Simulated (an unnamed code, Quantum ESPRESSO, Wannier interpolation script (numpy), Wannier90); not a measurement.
# ZnPt in the unnamed code and in Quantum ESPRESSO with Wannier90, part 2 of 2

Aim: run one cell of ZnPt through two programs and see how far the Hall conductivities agree.

unnamed code, and Quantum ESPRESSO with Wannier90; PBE, plane waves, spinors with spin–orbit coupling; Wannier interpolation.

So far. Step 4 (Sums over the zone): On the meshes from coarse to fine the spin Hall component z:xy at 100 K reads 305, 300 and 288 (hbar/e) S/cm. The last step changes it by about 4 %. Step 5 (SCF on spinors, Quantum ESPRESSO): The run, held to time reversal, converged; its Fermi energy lies at 20.28 eV on this program's zero.

### 9. Berry-phase sums

Level of this step: Wannier interpolation of PBE plane-wave DFT on spinors with spin-orbit coupling, PseudoDojo norm-conserving fully relativistic potentials; rigid bands, intrinsic parts (Wannier interpolation script (numpy)).

The same sums are made on Wannier90's model.

A script takes Wannier90's subspace and gauge as they are, with no iterations of its own, and reads the exact spin matrices. Pairs of states closer than 0.02 eV are damped in the spin and orbital sums (the key broadening serves the optics alone). Meshes are rounded to multiples of the Wannier mesh, and the results are averaged over the point group, which imposes its zeros and equalities. 

Contents of berry.in:

```
seed = w
model = wannier90
reduce_mesh = true
fermi_energy = 20.27906
temperature = 100
threads = 2
electrons = 22
meshes = 20 20 16  40 40 32  65 65 52
outer_window = 9.55 62.5
frozen_window = 9.55 23.28
broadening = 0.1
```

Launch:

```
python berry.py berry.in
```

The program printed:

```text
Wannier interpolation of Berry-phase quantities

 bands 74, functions 36, k-points 100 (5 5 4), neighbours 6
 states in the outer window: 66 to 72; frozen: 22 to 24
 subspace: Omega_I = 22.8930 A^2 [...]; least singular value of the projections 1.80e-01; [...]; share on the trial orbitals 0.9695
 total spread 41.6013 A^2
   n      centre (A)                     spread (A^2)
   1    1.4320    1.4320    1.7550     1.4306
   2    1.4320    1.4320    1.7550     1.4306
   3    1.4320    1.4320    1.7550     1.4493
   4    1.4320    1.4320    1.7550     1.4493
   5    1.4320    1.4320    1.7550     1.4396
   6    1.4320    1.4320    1.7550     1.4396
[...]
sums are averaged over 32 operations of the point group (16 with time reversal)
 Fermi level of the model for 22 electrons at 100 K: 20.1416 eV (-137 meV from the typed one)
 model ready after 16 s

 anomalous Hall conductivity at the Fermi level (S/cm)
   mesh            T = 0: yz          zx          xy    |  T: yz          zx          xy       seconds   points summed
   20   20   16          0.0         0.0         0.0  |         0.0         0.0         0.0      19.7      6400
   40   40   32          0.0         0.0         0.0  |         0.0         0.0         0.0      21.8      7500
   65   65   52          0.0         0.0         0.0  |         0.0         0.0         0.0      54.9     19600
 mesh 20 20 16: spin Hall z:xy x:yz y:zx     293.9     522.5     460.6; orbital    -125.8    -346.2    1001.4; Nernst   0.000   0.000   0.000
 mesh 40 40 32: spin Hall z:xy x:yz y:zx     285.8     529.2     462.8; orbital     -91.9    -354.6    1031.4; Nernst   0.000   0.000   0.000
 mesh 65 65 52: spin Hall z:xy x:yz y:zx     274.6     522.3     455.4; orbital     -91.1    -348.4    1032.3; Nernst   0.000   0.000   0.000
 largest part removed by the averaging on the shifted mesh 20 20 16 (noise of model and mesh): ahc 0, shc 4, ohc 23

 at the Fermi level, T = 100 K: states below 22.004, density of states 0.535 /eV a cell
[...]
plasma energies xx yy zz (eV):    7.155    7.155    8.436
[...]
spin Hall conductivity ((hbar/e) S/cm); rows current, columns field
   x         0.0        0.0        0.0
             0.0        0.0      522.3
             0.0     -455.4        0.0
   y         0.0        0.0     -522.3
             0.0        0.0        0.0
           455.4        0.0        0.0
   z         0.0      274.6        0.0
          -274.6        0.0        0.0
             0.0        0.0        0.0
 orbital (atom-centred) Hall conductivity ((hbar/e) S/cm); rows current, columns field
   x         0.0        0.0        0.0
             0.0        0.0     -348.4
             0.0    -1032.3        0.0
   y         0.0        0.0      348.4
             0.0        0.0        0.0
          1032.3        0.0        0.0
   z         0.0      -91.1        0.0
            91.1        0.0        0.0
             0.0        0.0        0.0
[...]
done after 112 s
```

It took 1.9 min on 2 threads of Intel Xeon at 2.70GHz, shared host; peak memory 0.45 GiB; 3.6 min of CPU time.

Counting electrons on the dense mesh moves the Fermi energy by -137 meV from the typed one; the mesh and smearing of the self-consistent run and the miss of the model all enter. All sums of the script use the moved value.

The model follows the run's bands within 1.5 eV of the Fermi energy to 18 meV r.m.s. and 56 meV at worst, inside the 50 and 400 meV that were set as limits.

On the meshes from coarse to fine the spin Hall component z:xy at 100 K reads 294, 286 and 275 (hbar/e) S/cm. The last step changes it by about 4 %, in the same direction as the step before and not much less, so it is still drifting.

### 10. The two chains compared

Potentials: PAW in the unnamed code, norm-conserving in Quantum ESPRESSO. Cutoffs 420 and 966 eV, self-consistent meshes 7×7×6 and 7×7×6, smearing 0.05 and 0.05 eV.

```tsv
quantity	unnamed code	Quantum ESPRESSO
spin Hall conductivity ((hbar/e) S/cm)	288	275
miss along the path near the Fermi energy, r.m.s. (eV)	0.02022	0.0185
```

The runs together, line y:zx. Spin Hall conductivity, y:zx against shift of the Fermi energy, zero at the neutral filling; values in (hbar/e) S/cm:

```tsv
shift of the Fermi energy (eV)	unnamed code	Quantum ESPRESSO
-1.50	1302	1279
-1.40	1301	1290
-1.35	1352	1340
-1.25	1425	1416
-1.20	1407	1400
-1.10	1387	1381
-1.00	1277	1272
-0.95	1204	1201
-0.85	1027	1024
-0.75	865	862
-0.70	808	805
-0.60	717	715
-0.55	677	675
-0.45	617	616
-0.35	564	563
-0.30	542	541
-0.20	506	505
-0.10	477	476
-0.05	467	466
0.00	459	455
0.05	452	450
0.10	452	448
0.20	452	452
0.30	438	440
0.35	432	435
0.45	418	420
0.55	405	409
0.60	397	400
0.70	382	386
0.75	378	383
0.85	363	368
0.95	358	362
1.00	349	353
1.10	343	346
1.20	334	336
1.25	326	331
1.35	320	323
1.40	319	322
1.50	311	314
```

### 11. A check by hand

The volume an atom is 14.40 Å³, and its cube root, d = 2.43 Å, serves as a length scale. One conductance quantum over that length gives (e²/h)/d = 3.874×10⁻⁵ S / 2.43×10⁻⁸ cm = 1594 S/cm. The computed 275 (ħ/e) × S/cm is 0.17 of that. For a sample with a resistivity of 50 μΩ cm (σ = 2×10⁴ S/cm, a value assumed for the example) the spin Hall angle, θ = (2e/ħ) σ_s/σ, would be 2 × 275/20000 = 2.8 %; authors who leave out the factor 2 quote half of that.

### 12. What came out

```yaml
spin_hall_conductivity_dft: 288 (hbar/e) S/cm
spin_hall_conductivity_quantum_espresso: 275 (hbar/e) S/cm
```

In words: The spin Hall conductivities, 288 and 275, differ by 4.5 % of the larger. Over the scan the two curves (y:zx) lie furthest apart at a shift of -1.50 eV (1302 against 1279), which is 1.6 % of the larger curve's peak. Both models are summed by one script on like meshes, so this tests the states and the Wannier functions, not the sum. The spin operators differ too: projected for the unnamed code, exact for Quantum ESPRESSO. postw90, at 0 K, on coarse meshes and at the typed Fermi energy (+137 meV from the one used above), gives a spin Hall component z:xy of 212 on 15×15×12; sums at 0 K on such meshes scatter, so these are rough checks. The orbital Hall values in the logs, 798 and -91, rest on different operators (the key l_leaves_out is set in one alone) and can't be compared. Only the intrinsic part is computed; wherever there are carriers, scattering adds side-jump and skew parts of either sign.

[Logs and program files are shortened in this print: banners, set-up blocks, solver, clock and traceback lines can be left out without a mark of their own.]

[Logs are printed without paths, hosts, clocks, repeated set-up lines and the standing remarks that a program may print on its own settings, such as how far it seeks lower states.]

[Hosts, paths, dates, database ids (printed as entryN), source tags and the programs' standing remarks are cut or masked in the printed files.]

[Where a cell is said to come from a database of computed structures, the database is the Materials Project.]

[Lattice constants of own cells that a recipe calls measured were typed without a cited source.]

[This study's Quantum ESPRESSO runs used version 7.5.]
